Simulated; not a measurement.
# Angle-resolved view of bilayer SiS2

Wanted: the bands by layer, the work function or ionisation potential, and valence spectra of bilayer SiS2.

Calculated with an electronic-structure code; DFT, PBEsol, plane-wave PAW, default files, scalar-relativistic.

### Step 1. The starting structure

Symmetry: P2_1/c, No. 14, monoclinic system. Conventional cell: a = 6.424 Å, b = 7.947 Å, c = 5.880 Å, α = 90.00°, β = 104.07°, γ = 90.00°. Nearest to S lie 2 Si at 2.13 to 2.14 Å. S has 2 Si at 2.13 to 2.14 Å nearest. Nearest to Si lie 4 S at 2.13 to 2.14 Å. Farther neighbours and most contacts between anions are not listed.

### Step 2. The crystal that the slab is cut from

The crystal itself, as given and without relaxation, is the reference for what the surface changes.

input.yaml

```yaml
crystal:
  lattice:
    - [6.4239786121, 0.0, 0.0]
    - [0.0, 7.94685621, 0.0]
    - [-1.4298059042, 0.0, 5.7030704257]
  atoms:
    - { symbol: S, position: [0.24226523, 0.35356499, 0.98416408] }
    - { symbol: S, position: [0.75773477, 0.85356499, 0.51583592] }
    - { symbol: S, position: [0.75773477, 0.64643501, 0.01583592] }
    - { symbol: S, position: [0.24226523, 0.14643501, 0.48416408] }
    - { symbol: S, position: [0.22138226, 0.89677765, 0.01437941] }
    - { symbol: S, position: [0.77861774, 0.39677765, 0.48562059] }
    - { symbol: S, position: [0.77861774, 0.10322235, 0.98562059] }
    - { symbol: S, position: [0.22138226, 0.60322235, 0.51437941] }
    - { symbol: Si, position: [0.11659341, 0.13546906, 0.11256878] }
    - { symbol: Si, position: [0.88340659, 0.63546906, 0.38743122] }
    - { symbol: Si, position: [0.88340659, 0.86453094, 0.88743122] }
    - { symbol: Si, position: [0.11659341, 0.36453094, 0.61256878] }
kpoints:
  mp_grid: { grid: [4, 4, 4] }
scf:
  occupations: { method: fermi_dirac, width: 0.02 }
  n_extra_bands: 4
hamiltonian:
  xc: pbesol
  pseudopotentials: { kind: paw }
output:
  forces: true
  stress: true
```

Run with:

```
> dft run input.yaml --threads 8 --pin off --max-ram 20480MiB --backend cpu --events-out ev --progress --plain --runs-dir out
```

Numbers of over 12 decimals in the logs are rounded to 6 here.

The log of the run:

```text
scf.n_extra_bands = 4 over 32 filled bands (N_el = 64.0): the run solves 36 bands
Engine: dft, x86_64-unknown-linux-gnu
Pseudopotentials: kind: paw
Pseudopotential: S, paw, valence charge 6, recommended cutoff 420 eV (normal), S.paw
Pseudopotential: Si, paw, valence charge 4, recommended cutoff 420 eV (normal), Si.paw
Functional definition: PBEsol
  exchange = pbesol_x
  correlation = pbesol_c
Crystal: 12 atoms, lattice volume = 291.144 Å³
Basis set: ecut = 420 eV, 5689 PW (Γ), exchange–correlation on 90×108×80 points (8 copies of the dense FFT grid, shifted against one another)
Bands: 36, of which v1, the nominal top of the filled ones, is band 32 counted from 1 (31 counted from 0)
Symmetry: 4 space group operations
Space group: P21/c (ITA 14), of the structure as read, at distance tolerance 6.6e-5 Å
k-points: 30 of 64
Non-local potential: S, projectors of the file, l = 0: 2, l = 1: 2, l = 2: 2
Non-local potential: Si, projectors of the file, l = 0: 2, l = 1: 2, l = 2: 2
PAW form: soft (Blöchl's): semilocal exchange-correlation on the pseudo side does not see the compensation charge
PAW frozen core: S, regenerated for the run's functional, and the local potential with it (the file was generated under x = pbe(κ = 0.804, μ = 0.219515), c = pbe(β = 0.066725))
PAW frozen core: Si, regenerated for the run's functional, and the local potential with it (the file was generated under x = pbe(κ = 0.804, μ = 0.219515), c = pbe(β = 0.066725))
PAW one-centre angular grid: S, 110 points (default); XC on 64 Gauss nodes
PAW one-centre angular grid: Si, 110 points (default); XC on 64 Gauss nodes
Initial density: superposition of atomic densities (neutral atoms: chi_scale 0, normalization atom), corrected by the library's trained network
Initial wavefunctions: pseudopotential atomic-orbital guess
Functional: x = pbesol(κ = 0.804, μ = 0.123457), c = pbesol(β = 0.046)
SCF iter   1: F=—  HF=-9573.085655 eV  |F-HF|=—  |Δ(HF+E_count)|=         —  Δρ=3.45e-3  dr2=5.13e-2  ethr=1.77e-3  ⟨swp⟩=9.2  Hψ=5878  notcnv=0
preconditioner: auto → Resta (q_TF=auto, 2.120 Å⁻¹)  ε∞=4.7  [insulator: Δε(μ)=3.132 eV  Ē_g=9.056 eV  σ=0.020 eV  W_gap=1.00  n_scr=44 (ndim 8)  ℏωp=17.4 eV  f_vac=0.028  D(μ)=0.00/eV (n_scr^D=0)  ε∞_Penn≈4.7]
SCF iter   2: F=—  HF=-9573.073130 eV  |F-HF|=—  |Δ(HF+E_count)|=   1.25e-2  Δρ=1.54e-3  dr2=9.05e-3  ethr=8.02e-5  ⟨swp⟩=3.7  Hψ=2221  notcnv=0
SCF iter   3: F=—  HF=-9573.073688 eV  |F-HF|=—  |Δ(HF+E_count)|=   5.58e-4  Δρ=4.06e-4  dr2=7.52e-4  ethr=1.41e-5  ⟨swp⟩=2.2  Hψ=1804  notcnv=0
SCF iter   4: F=—  HF=-9573.074083 eV  |F-HF|=—  |Δ(HF+E_count)|=   3.96e-4  Δρ=9.77e-5  dr2=3.58e-5  ethr=1.18e-6  ⟨swp⟩=2.0  Hψ=2013  notcnv=0
SCF iter   5: F=—  HF=-9573.074102 eV  |F-HF|=—  |Δ(HF+E_count)|=   1.85e-5  Δρ=3.07e-5  dr2=4.38e-6  ethr=5.59e-8  ⟨swp⟩=2.0  Hψ=1755  notcnv=0
SCF iter   6: F=—  HF=-9573.074110 eV  |F-HF|=—  |Δ(HF+E_count)|=   7.95e-6  Δρ=8.51e-6  dr2=5.28e-7  ethr=6.85e-9  ⟨swp⟩=2.0  Hψ=1754  notcnv=0
SCF iter   7: F=-9573.074110 eV  HF=-9573.074110 eV  |F-HF|=1.47e-8  |Δ(HF+E_count)|=   5.01e-7  Δρ=2.73e-6  dr2=4.59e-8  ethr=1.56e-10  ⟨swp⟩=5.0  Hψ=4710  notcnv=0
SCF 1 converged in 7 iterations: F = -9573.074110 eV  dr2 = 4.59e-8
  greatest PAW one-centre occupation: 0.864 electrons in one spin orbital (limit 2), on the S atom at site 7 (counted from 0), in its partial waves of l = 0
SCF converged after 7 iterations
Free energy (F): -9573.074110 eV
Harris-Foulkes:  -9573.074110 eV  (|F-HF|=1.47e-8)
Internal energy: -9573.074110 eV  (E = F + TS)
E sigma→0 (E₀):  -9573.074110 eV
Fermi energy:    4.226645 eV
--- Per-component energies (eV) ---
  E_band       = -161.899433
  E_kinetic    = 1024.790806
  E_local      = -1692.313039  (includes V_loc(G=0)·N_el)
  E_nonlocal   = 329.858727
  E_hartree    = 556.756659
  E_xc         = -988.930381
  E_vxc        = -887.614440  (∫ρ·V_xc dr)
  E_paw        = -6669.335932  (= ΣΔE_a)
  E_vpaw       = -50.138847  (= ΣTr[D̂ρ^β])
  E_aug_tail   = 0.000034  (compensation charges beyond the density's cutoff)
  E_ewald      = -2134.522822
  E_core_change = 0.621837  (= ΣΔE_core)
  E_smearing   = -0.000000  (= −TS)
  E_closure    = -0.000000  (closes the sum)
  Σ components = -9573.074110   (vs F -9573.074110, Δ=0.00e0)
--- Forces (eV/Å), atoms counted from 1 ---
  atom   1  S      0.08005037     0.12071138     0.08710649
  atom   2  S     -0.08005037     0.12071138    -0.08710649
  atom   3  S     -0.08005037    -0.12071138    -0.08710649
  atom   4  S      0.08005037    -0.12071138     0.08710649
  atom   5  S      0.18091964    -0.10359044     0.02983079
  atom   6  S     -0.18091964    -0.10359044    -0.02983079
  atom   7  S     -0.18091964     0.10359044    -0.02983079
  atom   8  S      0.18091964     0.10359044     0.02983079
  atom   9  Si    -0.03857221     0.00255562    -0.04139055
  atom  10  Si     0.03857221     0.00255562     0.04139055
  atom  11  Si     0.03857221    -0.00255562     0.04139055
  atom  12  Si    -0.03857221    -0.00255562    -0.04139055
  max |Σ_I F_I| component: 1.34e-17 eV/Å
--- Stress (GPa, compression-positive) ---
        0.646813       0.000000       0.316244
        0.000000       0.507712       0.000000
        0.316246       0.000000      -0.022893
  P = ⅓ Tr σ = 0.3772 GPa (3.772 kbar)
```

It took 2.1 s on 8 threads of AMD EPYC 7B13 (Zen 3), shared host; peak memory 1.1 GiB.

This step gave:

```
free energy         : -9573.0741 eV
Fermi energy        : 4.227 eV
gap by band count   : 3.172 eV
symmetry operations : 4
pressure            : 0.3772 GPa
```

Forces of up to 0.21 eV/Å remain, so this geometry is not at rest at this level.

### Step 3. Relaxation

System of this step: SiS2. The cell holds 24 atoms: 16 S and 8 Si. Cell: a = 7.947 Å, b = 5.880 Å, c = 24.250 Å, α = 90.0°, β = 90.0°, γ = 90.0°. It derives from SiS2. How the cell was made: sheets cut from a layered crystal; 2 sheets. Regions: L1, 4 atoms (4 S); L2, 2 atoms (2 Si); L3, 2 atoms (2 Si); rest, 16 atoms (12 S and 4 Si). Vacuum lies along c.

The cut or typed positions aren't at rest, and spectra shift with geometry, so the relaxation comes first. A dispersion term is on, which sets the spacing of the sheets.

input.yaml

```yaml
crystal:
  lattice:
    - [7.94685621, 0.0, 0.0]
    - [0.0, 5.879571175, 0.0]
    - [0.0, 0.0, 24.2503098854]
  atoms:
    - { symbol: S, position: [0.35356499, 0.388396521, 0.690725602] }
    - { symbol: S, position: [0.14643501, 0.888396521, 0.690725602] }
    - { symbol: S, position: [0.89677765, 0.424160435, 0.685359707] }
    - { symbol: S, position: [0.60322235, 0.924160435, 0.685359707] }
    - { symbol: Si, position: [0.13546906, 0.550192094, 0.658434134] }
    - { symbol: Si, position: [0.36453094, 0.050192094, 0.658434134] }
    - { symbol: Si, position: [0.63546906, 0.887012032, 0.598516608] }
    - { symbol: Si, position: [0.86453094, 0.387012032, 0.598516608] }
    - { symbol: S, position: [0.39677765, 0.013043691, 0.571591035] }
    - { symbol: S, position: [0.10322235, 0.513043691, 0.571591035] }
    - { symbol: S, position: [0.85356499, 0.048807605, 0.56622514] }
    - { symbol: S, position: [0.64643501, 0.548807605, 0.56622514] }
    - { symbol: S, position: [0.35356499, 0.65409549, 0.43377486] }
    - { symbol: S, position: [0.14643501, 0.15409549, 0.43377486] }
    - { symbol: S, position: [0.89677765, 0.689859403, 0.428408965] }
    - { symbol: S, position: [0.60322235, 0.189859403, 0.428408965] }
    - { symbol: Si, position: [0.13546906, 0.815891063, 0.401483392] }
    - { symbol: Si, position: [0.36453094, 0.315891063, 0.401483392] }
    - { symbol: Si, position: [0.63546906, 0.152711, 0.341565866] }
    - { symbol: Si, position: [0.86453094, 0.652711, 0.341565866] }
    - { symbol: S, position: [0.39677765, 0.27874266, 0.314640293] }
    - { symbol: S, position: [0.10322235, 0.77874266, 0.314640293] }
    - { symbol: S, position: [0.85356499, 0.314506573, 0.309274398] }
    - { symbol: S, position: [0.64643501, 0.814506573, 0.309274398] }
kpoints:
  mp_grid: { grid: [4, 4, 1] }
scf:
  occupations: { method: fermi_dirac, width: 0.02 }
  n_extra_bands: 18
hamiltonian:
  xc: pbesol
  pseudopotentials: { kind: paw }
  dispersion: d3bj
output:
  forces: true
  write_potential: true
  volumetric_format: []
relax:
  f_tol: 0.03
  max_steps: 45
  cell: { fix: [c, alpha, beta] }
```

The log of the run:

```text
[...]
Crystal: 24 atoms, lattice volume = 1133.074 Å³
Basis set: ecut = 420 eV, 22137 PW (Γ), exchange–correlation on 108×80×360 points (8 copies of the dense FFT grid, shifted against one another)
Bands: 82, of which v1, the nominal top of the filled ones, is band 64 counted from 1 (63 counted from 0)
Symmetry: 4 space group operations
[...]
k-points: 9 of 16
[...]
SCF iter   1: F=—  HF=-19150.143994 eV  |F-HF|=—  |Δ(HF+E_count)|=         —  Δρ=2.55e-3  dr2=1.14e-1  ethr=1.77e-3  ⟨swp⟩=9.9  Hψ=4263  notcnv=0  defer=3
[...]
SCF iter   7: F=-19150.121139 eV  HF=-19150.121139 eV  |F-HF|=5.24e-8  |Δ(HF+E_count)|=   3.30e-6  Δρ=2.36e-6  dr2=8.00e-8  ethr=7.81e-11  ⟨swp⟩=8.0  Hψ=5838  notcnv=0
SCF 1 converged in 7 iterations: F = -19150.121139 eV  dr2 = 8.00e-8
[...]
relax step   1: F+E_penalty+E_count = -19150.12113903 eV  Δ(F+E_penalty+E_count) = +0.000e0 eV  max|allowed force component| = 2.012e-1 eV/Å  Δτ_max = 0.0000 Å  P = -0.340 GPa  Ω = 1133.074 Å³  fix = [c, alpha, beta]  reactions: c -0.011 GPa; alpha -0.057 GPa/rad  (7 SCF iters, dr2 threshold 1.00e-7 eV, accepted)
Crystal: 24 atoms, lattice volume = 1080.229 Å³
Basis set: ecut = 420 eV, 21095 PW (Γ), exchange–correlation on 108×80×360 points (8 copies of the dense FFT grid, shifted against one another)
[...]
iter 1 solved again at ethr=6.79e-4 eV; its pass at ethr=3.10e-3 eV (dr2=8.69e-1 eV) is discarded
[...]
SCF iter   7: F=-19150.377784 eV  HF=-19150.377783 eV  |F-HF|=3.16e-7  |Δ(HF+E_count)|=   2.77e-6  Δρ=5.27e-6  dr2=3.56e-7  ethr=1.87e-9  ⟨swp⟩=11.1  Hψ=6350  notcnv=0
SCF 2 converged in 7 iterations: F = -19150.377784 eV  dr2 = 3.56e-7
[...]
relax step   2: F+E_penalty+E_count = -19150.37778379 eV  Δ(F+E_penalty+E_count) = -2.566e-1 eV  max|allowed force component| = 1.847e-1 eV/Å  Δτ_max = 0.1913 Å  P = -0.140 GPa  Ω = 1080.229 Å³  energy of the carried Pulay correction = +1.857e-3 eV  fix = [c, alpha, beta]  reactions: c -0.523 GPa; alpha -0.117 GPa/rad  (7 SCF iters, dr2 threshold 2.40e-6 eV, accepted)
Crystal: 24 atoms, lattice volume = 1070.740 Å³
Basis set: ecut = 420 eV, 20931 PW (Γ), exchange–correlation on 108×80×360 points (8 copies of the dense FFT grid, shifted against one another)
[...]
SCF iter   7: F=-19150.405008 eV  HF=-19150.405008 eV  |F-HF|=1.96e-7  |Δ(HF+E_count)|=   1.37e-6  Δρ=5.68e-6  dr2=3.53e-7  ethr=1.66e-9  ⟨swp⟩=12.0  Hψ=6464  notcnv=0
SCF 3 converged in 7 iterations: F = -19150.405008 eV  dr2 = 3.53e-7
[...]
relax step   3: F+E_penalty+E_count = -19150.40500841 eV  Δ(F+E_penalty+E_count) = -2.722e-2 eV  max|allowed force component| = 1.479e-1 eV/Å  Δτ_max = 0.1829 Å  P = +0.072 GPa  Ω = 1070.740 Å³  energy of the carried Pulay correction = +2.199e-3 eV  fix = [c, alpha, beta]  reactions: c +0.066 GPa; alpha -0.050 GPa/rad  (7 SCF iters, dr2 threshold 2.13e-6 eV, accepted)
[...]
relax step   4: F+E_penalty+E_count = -19150.45836073 eV  Δ(F+E_penalty+E_count) = -5.335e-2 eV  max|allowed force component| = 5.319e-2 eV/Å  Δτ_max = 0.1188 Å  P = -0.004 GPa  Ω = 1067.189 Å³  energy of the carried Pulay correction = +2.329e-3 eV  fix = [c, alpha, beta]  reactions: c +0.097 GPa; alpha +0.001 GPa/rad  (7 SCF iters, dr2 threshold 1.37e-6 eV, accepted)
[...]
relax step   5: F+E_penalty+E_count = -19150.46372662 eV  Δ(F+E_penalty+E_count) = -5.366e-3 eV  max|allowed force component| = 3.321e-2 eV/Å  Δτ_max = 0.0165 Å  P = +0.006 GPa  Ω = 1062.563 Å³  energy of the carried Pulay correction = +2.497e-3 eV  fix = [c, alpha, beta]  reactions: c +0.050 GPa; alpha +0.026 GPa/rad  (6 SCF iters, dr2 threshold 1.77e-7 eV, accepted)
[...]
relax step   6: F+E_penalty+E_count = -19150.46867628 eV  Δ(F+E_penalty+E_count) = -4.950e-3 eV  max|allowed force component| = 2.089e-2 eV/Å  Δτ_max = 0.0555 Å  P = +0.013 GPa  Ω = 1056.082 Å³  energy of the carried Pulay correction = +2.735e-3 eV  fix = [c, alpha, beta]  reactions: c +0.021 GPa; alpha +0.004 GPa/rad  (7 SCF iters, dr2 threshold 6.89e-8 eV, accepted)
[...]
relax step   7: F+E_penalty+E_count = -19150.47057246 eV  Δ(F+E_penalty+E_count) = -1.896e-3 eV  max|allowed force component| = 1.912e-2 eV/Å  Δτ_max = 0.0562 Å  P = -0.003 GPa  Ω = 1050.570 Å³  energy of the carried Pulay correction = +2.938e-3 eV  fix = [c, alpha, beta]  reactions: c -0.035 GPa; alpha +0.011 GPa/rad  (10 SCF iters, accepted)
[...]
relax step   8: F+E_penalty+E_count = -19150.47109015 eV  Δ(F+E_penalty+E_count) = -5.177e-4 eV  max|allowed force component| = 2.413e-2 eV/Å  Δτ_max = 0.0478 Å  P = -0.011 GPa  Ω = 1048.069 Å³  energy of the carried Pulay correction = +3.031e-3 eV  fix = [c, alpha, beta]  reactions: c -0.046 GPa; alpha +0.003 GPa/rad  (9 SCF iters, accepted)
Basis set: ecut = 420 eV, 20535 PW (Γ), exchange–correlation on 100×80×360 points (8 copies of the dense FFT grid, shifted against one another)
[...]
SCF iter   1: F=—  HF=-19150.469625 eV  |F-HF|=—  |Δ(HF+E_count)|=         —  Δρ=2.11e-5  dr2=4.35e-7  ethr=4.05e-7  ⟨swp⟩=5.6  Hψ=6712  notcnv=0
eigensolver tolerance schedule: the retry pair's looser diagonalisation over-reported the residual by 1192.00 of it (diagonalisation noise at 0.18 of the residual, at the tolerance the schedule requests for it); recorded, not acted on — ethr = c·dr2/N_el stays at c = 1.0e-1
[...]
SCF iter   2: F=—  HF=-19150.469282 eV  |F-HF|=—  |Δ(HF+E_count)|=   3.43e-4  Δρ=1.09e-5  dr2=1.19e-7  ethr=3.40e-10  ⟨swp⟩=3.1  Hψ=1886  notcnv=0
[...]
SCF iter   6: F=-19150.469283 eV  HF=-19150.469283 eV  |F-HF|=4.00e-11  |Δ(HF+E_count)|=  5.46e-11  Δρ=7.06e-8  dr2=3.32e-11  ethr=1.00e-12  ⟨swp⟩=9.4  Hψ=4590  notcnv=0
SCF 9 converged in 6 iterations: F = -19150.469283 eV  dr2 = 3.32e-11
relax step   9: F+E_penalty+E_count = -19150.46928296 eV  Δ(F+E_penalty+E_count) = +1.807e-3 eV  max|allowed force component| = 2.412e-2 eV/Å  Δτ_max = 0.0000 Å  P = -0.013 GPa  Ω = 1048.069 Å³  fix = [c, alpha, beta]  reactions: c -0.048 GPa; alpha +0.003 GPa/rad  stress off target by 2.15e-2 GPa on what of the cell is left free  SCF on the basis re-selected at this cell (its energy is not comparable with the rows above)  (6 SCF iters)
basis re-selected at this cell: Δ(F+E_penalty+E_count) = +1.807e-3 eV, ΔP = -0.003 GPa vs the last step (what re-selecting the basis moved, of the pressure what is left beyond the Pulay correction that the steps carried, after the strain that the cell walked since its last selection, with what the two solves' SCF thresholds leave and, on support functions, any second-order correction that the steps lacked; it is no measure of the basis error at this ecutwfc). The dense FFT grid was sized anew with the basis: this SCF ran on 50×40×180 points, the steps before it on 54×40×180, so part of this shift can come from that change (see relax.cell in the input reference). [rest of the remark cut]
SCF converged after 6 iterations
Free energy (F): -19150.469283 eV
[...]
Internal energy: -19150.469283 eV  (E = F + TS)
E sigma→0 (E₀):  -19150.469283 eV
Fermi energy:    0.172825 eV
[...]
--- Forces (eV/Å), atoms counted from 1 ---
  atom   1  S     -0.01876248     0.01051357    -0.00202970
  atom   2  S      0.01876248     0.01051357    -0.00202970
  atom   3  S     -0.00818052    -0.00898624    -0.00871929
  atom   4  S      0.00818052    -0.00898624    -0.00871929
  atom   5  Si     0.01852100    -0.00775639    -0.01613585
  atom   6  Si    -0.01852100    -0.00775639    -0.01613585
  atom   7  Si     0.00075748     0.00359102    -0.00266314
  atom   8  Si    -0.00075748     0.00359102    -0.00266314
  atom   9  S     -0.00424288     0.01202295     0.01496733
  atom  10  S      0.00424288     0.01202295     0.01496733
  atom  11  S     -0.02411574    -0.00814571     0.01484907
  atom  12  S      0.02411574    -0.00814571     0.01484907
  atom  13  S     -0.02411574     0.00814571    -0.01484907
  atom  14  S      0.02411574     0.00814571    -0.01484907
  atom  15  S     -0.00424288    -0.01202295    -0.01496733
  atom  16  S      0.00424288    -0.01202295    -0.01496733
  atom  17  Si     0.00075748    -0.00359102     0.00266314
  atom  18  Si    -0.00075748    -0.00359102     0.00266314
  atom  19  Si     0.01852100     0.00775639     0.01613585
  atom  20  Si    -0.01852100     0.00775639     0.01613585
  atom  21  S     -0.00818052     0.00898624     0.00871929
  atom  22  S      0.00818052     0.00898624     0.00871929
  atom  23  S     -0.01876248    -0.01051357     0.00202970
  atom  24  S      0.01876248    -0.01051357     0.00202970
  max |Σ_I F_I| component: 7.81e-18 eV/Å
--- Stress (GPa, compression-positive) ---
       -0.013110       0.000000       0.000000
        0.000000       0.021526      -0.002504
        0.000000      -0.002504      -0.047894
  P = ⅓ Tr σ = -0.0132 GPa (-0.132 kbar)
--- Band table (eV; the first three rows and the last of 9) ---
  k-point 0: bands = [... 60 lower, -1.5479, -1.5028, -1.3792, -1.3666, 1.6408, 2.1074, 2.2338, 2.2679, ... 14 higher]
  k-point 1: bands = [... 60 lower, -1.6980, -1.6474, -1.5653, -1.5456, 1.8285, 2.0927, 2.2788, 2.3194, ... 14 higher]
  k-point 2: bands = [... 60 lower, -1.5021, -1.5021, -1.4650, -1.4650, 1.7332, 1.7332, 1.8054, 1.8054, ... 14 higher]
  k-point 8: bands = [... 60 lower, -1.3586, -1.3586, -1.3501, -1.3501, 2.4047, 2.4047, 2.6663, 2.6663, ... 14 higher]
--- Relaxed structure (8 steps of the walk, 8 accepted, 1 SCFs on fresh bases) ---
  F+E_penalty+E_count = -19150.46928296 eV   max|allowed force component| = 2.412e-2 eV/Å   (the final SCF, on the basis selected at the relaxed cell)
  cell:  # Å, volume = 1048.0693 Å³
    - [7.472862, 0.0, 0.0]
    - [0.0, 5.783433, 0]
    - [0.0, 0, 24.2503098854]
  atoms:
    - { symbol: S, position: [0.368298, 0.391672, 0.685775] }
    - { symbol: S, position: [0.131702, 0.891672, 0.685775] }
    - { symbol: S, position: [0.883909, 0.406015, 0.676299] }
    - { symbol: S, position: [0.616091, 0.906015, 0.676299] }
    - { symbol: Si, position: [0.135328, 0.550556, 0.652215] }
    - { symbol: Si, position: [0.364672, 0.050556, 0.652215] }
    - { symbol: Si, position: [0.635608, 0.867796, 0.588885] }
    - { symbol: Si, position: [0.864392, 0.367796, 0.588885] }
    - { symbol: S, position: [0.384271, 0.012378, 0.564705] }
    - { symbol: S, position: [0.115729, 0.512378, 0.564705] }
    - { symbol: S, position: [0.869245, 0.025860, 0.555719] }
    - { symbol: S, position: [0.630755, 0.525860, 0.555719] }
    - { symbol: S, position: [0.369245, 0.677043, 0.444281] }
    - { symbol: S, position: [0.130755, 0.177043, 0.444281] }
    - { symbol: S, position: [0.884271, 0.690525, 0.435295] }
    - { symbol: S, position: [0.615729, 0.190525, 0.435295] }
    - { symbol: Si, position: [0.135608, 0.835107, 0.411115] }
    - { symbol: Si, position: [0.364392, 0.335107, 0.411115] }
    - { symbol: Si, position: [0.635328, 0.152347, 0.347785] }
    - { symbol: Si, position: [0.864672, 0.652347, 0.347785] }
    - { symbol: S, position: [0.383909, 0.296888, 0.323701] }
    - { symbol: S, position: [0.116091, 0.796888, 0.323701] }
    - { symbol: S, position: [0.868298, 0.311231, 0.314225] }
    - { symbol: S, position: [0.631702, 0.811231, 0.314225] }
```

Elapsed: 51 s, on 8 threads; peak memory 4.5 GiB; 6.4 min of CPU time.

[end of part 1 of 3]

[Logs are printed without paths, hosts, clocks, repeated set-up lines and the standing remarks that a program may print on its own settings, such as how far it seeks lower states.]

[Hosts, paths, dates, database ids (printed as entryN), source tags and the programs' standing remarks are cut or masked in the printed files.]

[Maps of the electrostatic potential energy from the program leave out the sawtooth potential of an applied field or a dipole correction, so their vacuum need not be flat; work functions include it.]
